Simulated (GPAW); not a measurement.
# Be K ELNES/XANES of Be (Im-3m) from DFT, part 3 of 3

What does one-electron theory with a core hole give for the Be K edge of Be (Im-3m)?

GPAW 26.7.0; X-ray absorption from dipole matrix elements to empty bands, plane-wave PAW LDA.

So far. Step 5 (Spectrum with XCH, Be atom 1): Main maxima below 24 eV (height): 0.8 eV (1.12), 4.2 eV (1.39) and 10.2 eV (1.53).  Step 5 (Spectrum with XCH, Be atom 1): The total-energy difference is 115.17 eV. One term is added: -4.44 eV, since the hole is spin-paired here and a spin-polarised one costs that much less in the free atom (computed apart). The photon energy is then 110.73 eV. The tabulated edge of the element is 111.5 eV.

This is not the structure that Be takes at ambient pressure and room temperature (hexagonal, No. 194); it is a model or a phase of other conditions.

## 7. Spectrum with XCH, Be atom 1

A smaller cell brings the holes closer; here they are 3.5 Å apart.

Changed against the first core-hole run: supercell atoms from 15 to 7; the field's mesh follows (6×6×6 to 8×8×8).

xas.py reads:

```python
import numpy as np
from ase import Atoms
from ase.parallel import parprint, paropen
from gpaw import GPAW, PW, FermiDirac, Mixer, MixerDif, setup_paths
from gpaw.test import gen
setup_paths.insert(0, '.')
gen('Be', name='fch1s', xcname='LDA', corehole=(1, 0, 1), write_xml=True)
from gpaw.mpi import world
world.barrier()

atoms = Atoms('Be7',
    cell=[[2.5062419, -2.5062419, 0],
     [2.5062419, 0, -2.5062419],
     [3.75936285, 3.75936285, 1.25312095]],
    scaled_positions=[[0, 0, 0],
     [0.42857143, 0.14285714, 0.28571429],
     [0.71428571, 0.57142857, 0.14285714],
     [0.14285714, 0.71428571, 0.42857143],
     [0.85714286, 0.28571429, 0.57142857],
     [0.57142857, 0.85714286, 0.71428571],
     [0.28571429, 0.42857143, 0.85714286]],
    pbc=True)
atoms.calc = calc = GPAW(legacy_gpaw=True, mode=PW(430, force_complex_dtype=True), xc='LDA', setups={0: 'fch1s'},
    kpts={'size': (8, 8, 8), 'gamma': True}, occupations=FermiDirac(0.1),
    charge=-1, mixer=Mixer(0.1, 5, 50), maxiter=150,
    convergence={'density': 0.0001, 'eigenstates': 1e-6}, txt='scf.txt')
energy = atoms.get_potential_energy() + calc.get_reference_energy()
ef = calc.get_fermi_level()
out = dict(energy=energy, fermi=ef, forces=atoms.get_forces().tolist())
parprint(f'all-electron energy {energy:.4f} eV, Fermi level {ef:.4f} eV')
ev = np.array([[calc.get_eigenvalues(k, s) for k in range(len(calc.get_ibz_k_points()))] for s in range(calc.get_number_of_spins())])
out['homo'], out['lumo'], out['counts'] = ev[ev < ef].max(), ev[ev > ef].min(), sorted(set((ev < ef).sum((0, 2)).tolist()))
out['filled'] = (ev[:, 0] < ef).sum(1).tolist()

from ase.units import Ha
from gpaw.xas import dipole_matrix_elements
nb = int(calc.get_number_of_electrons() / 2) + 36
top = nb
nscf = calc.fixed_density(kpts={'size': (10, 10, 10), 'gamma': True},
    convergence={'eigenstates': 1.0}, txt='nscf.txt')
nscf.diagonalize_full_hamiltonian(nbands=nb)
cell = atoms.cell.array
ops = [cell.T @ U.T @ np.linalg.inv(cell.T) for U in nscf.wfs.kd.symmetry.op_scc]
E = np.arange(-6, 34, 0.1)
fwhm = np.interp(E, [4, 25], [0.9, 3.5])
Y, X, zero, highest = 0, 0, 1e9, 1e9
for spin in range(nscf.get_number_of_spins()):
    wfs = nscf.wfs
    A = dipole_matrix_elements(wfs.setups[0])
    eps = np.zeros((wfs.kd.nibzkpts, nb))
    d = np.zeros((3, A.shape[1], wfs.kd.nibzkpts, nb), complex)
    for kpt in wfs.kpt_u:
        if kpt.s == spin and 0 in kpt.P_ani:
            eps[kpt.k] = kpt.eps_n * Ha
            d[:, :, kpt.k] = (kpt.weight * wfs.nspins / 2) ** 0.5 * np.inner(A, kpt.P_ani[0])
    world.sum(eps)
    world.sum(d)
    T = np.einsum('amkn,bmkn->abkn', d, d.conj()).real
    T = sum(np.einsum('ai,ijkn,bj->abkn', R, T, R) for R in ops) / len(ops)
    empty = eps > ef
    zero, highest = min(zero, eps[empty].min()), min(highest, eps[:, top - 1].min())
    lines = [(eps, T, empty)] if spin == 0 else lines + [(eps, T, empty)]
for eps, T, empty in lines:
    f = np.einsum('aakn->akn', T).reshape(3, -1)
    x = eps.ravel() - zero
    w = np.interp(x, E, fwhm) / 2.35482
    g = np.exp(-0.5 * ((E[:, None] - x) / w) ** 2) / (w * (2 * np.pi) ** 0.5)
    Y = Y + (f * empty.ravel()) @ g.T
    X = X + (f * ~empty.ravel()) @ g.T
out.update(E=E.round(2).tolist(), xas=Y.tolist(), xes=X.tolist(), zero=zero, valid=highest - zero, nk=len(eps), nb=nb)
for i in range(0, len(E), 10):
    parprint(f'{E[i]:7.2f}', *(f'{v:10.3e}' for v in Y[:, i]))
import json
with paropen('out.json', 'w') as f:
    json.dump(out, f)
```

Command:

```
> OMP_NUM_THREADS=1 mpirun -n 2 gpaw python xas.py
```

Numbers of over 12 decimals in the logs are rounded to 6 here.

Log:

```text
Input parameters:
  charge: -1
  convergence: {density: 0.0001,
                eigenstates: 1e-06}
  kpts: {gamma: True,
         size: (8, 8, 8)}
  maxiter: 150
  mixer: {backend: pulay,
          beta: 0.1,
          method: separate,
          nmaxold: 5,
          weight: 50}
  mode: {ecut: 430.0,
         force_complex_dtype: True,
         name: pw}
  occupations: {fixmagmom: False,
[...]
warnings.warn('Using symmetrized grid: ({},{},{}).\n'.format(*N_c))
<dir> UserWarning: Initial realspace grid (18,18,27) inconsistent with symmetries.
  warnings.warn(
<dir> UserWarning: Using symmetrized grid: (27,27,27).

  warnings.warn('Using symmetrized grid: ({},{},{}).\n'.format(*N_c))
all-electron energy -2665.9514 eV, Fermi level 8.4256 eV
[...]
32.00  1.846e-04  1.846e-04  1.846e-04
  33.00  8.998e-05  8.998e-05  8.998e-05
[key lines of the parts left out:]
Converged after 12 iterations.
Dipole moment: (-0.000000, 0.000000, -0.000000) |e|*Ang
Free energy:    -40.402388
Fermi level: 8.42563
```

The job ended after 4.3 min (2 MPI ranks of Arm Neoverse V2, shared host; peak memory 0.39 GiB; 8.7 min of CPU time).

These settings depart from the first run's and aren't meant as converged.

Against the first run the r.m.s. difference is 18 %. The highest intensity below 16 eV goes from 10.2 eV (1.53) to 8.6 eV (1.59).

```
E (eV)  first run  this run
  -2.0       0.00      0.00
  -0.5       0.12      0.08
   1.0       1.09      0.91
   2.5       1.04      1.00
   4.0       1.39      1.45
   5.5       1.16      1.40
   7.0       1.13      1.31
   8.5       1.24      1.59
  10.0       1.52      1.15
  11.5       1.29      1.13
  13.0       1.01      1.09
  14.5       0.97      1.03
  16.0       0.72      0.74
  17.5       0.41      0.42
  19.0       0.20      0.19
  20.5       0.17      0.19
  22.0       0.25      0.28
  23.5       0.39      0.44
  25.0       0.55      0.59
```

## 8. With and without the hole

Both curves are counted from their own zero, so only the shift of weight within the empty states shows.

```
E (eV)  no hole   XCH
  -2.0     0.00  0.00
  -1.0     0.00  0.01
   0.0     0.29  0.60
   1.0     0.69  1.09
   2.0     0.50  1.00
   3.0     0.70  1.08
   4.0     0.70  1.39
   5.0     0.83  1.28
   6.0     0.86  1.13
   7.0     0.89  1.13
   8.0     0.89  1.20
   9.0     0.95  1.34
  10.0     1.12  1.52
  11.0     1.33  1.44
  12.0     1.35  1.14
  13.0     1.32  1.01
  14.0     1.45  1.01
  15.0     1.74  0.91
  16.0     1.74  0.72
  17.0     1.31  0.51
  18.0     0.79  0.33
  19.0     0.44  0.20
  20.0     0.29  0.16
  21.0     0.26  0.19
  22.0     0.28  0.25
  23.0     0.34  0.34
  24.0     0.44  0.45
  25.0     0.55  0.55
  26.0     0.63  0.60
```

With each curve scaled to its own mean, the area from −2 to 6 eV with the hole is 7.0 against 4.1, and the centre of weight from −1 to 20 eV moves by -2.4 eV: the hole pulls the absorber's empty states down.

## 9. Outcome

| Quantity | Value |
| --- | --- |
| absorber and edge | Be K, atom 1 of the ground-state input (counted from 1) |
| surroundings | 8 Be at 2.17 Å and 6 Be at 2.51 Å (cube and octahedron, as in bcc, site symmetry m-3m) |
| highest intensity below 16 eV | 10.2 eV above the zero, height 1.53 |
| photon energy of the zero, with the added terms | 110.7 eV (raw 115.2 eV; LDA puts this hole about 2 eV below PBE, itself good to a few eV) |

**Reading.** The Be K edge of atom 1, with 8 Be at 2.17 Å and 6 Be at 2.51 Å (cube and octahedron, as in bcc, site symmetry m-3m), has its highest intensity of the first 16 eV at 10.2 eV above the zero, near 121 eV in photon energy (LDA puts this hole about 2 eV below PBE, itself good to a few eV), 1.5 times the mean level of the first 20 eV (Gaussian full width 0.9 eV up to 4 eV, rising linearly to 3.5 eV at 25 eV). With each curve scaled to its own mean, the area from −2 to 6 eV with the hole is 7.0 against 4.1, and the centre of weight from −1 to 20 eV moves by -2.4 eV: the hole pulls the absorber's empty states down. A cell with holes 3.5 Å apart changes the curve by 18 % r.m.s. (17 % after the best shift). The holes are only 5.5 Å apart, so the shape is probably not converged with cell size; no larger cell was run here. The mesh is coarse (0.23 Å⁻¹ between points), so small maxima may be mesh ripples. The structure is a computed Materials Project entry and may be a hypothetical form.

[Banner, clock and machine lines of the logs are left out without a mark of their own.]

[Logs are printed without paths, hosts, clocks, repeated set-up lines and the standing remarks that a program may print on its own settings, such as how far it seeks lower states.]

[Hosts, paths, dates, database ids (printed as entryN), source tags and the programs' standing remarks are cut or masked in the printed files.]

[Lists of maxima count a maximum above −3 eV only where it reaches 4 % of the highest in the window and stands out from its surroundings by 2 % of it (1.5 % where it reaches 55 %); shoulders and weaker maxima are passed over, and of the rest the first, up to two pre-edge ones and the few strongest are named.]
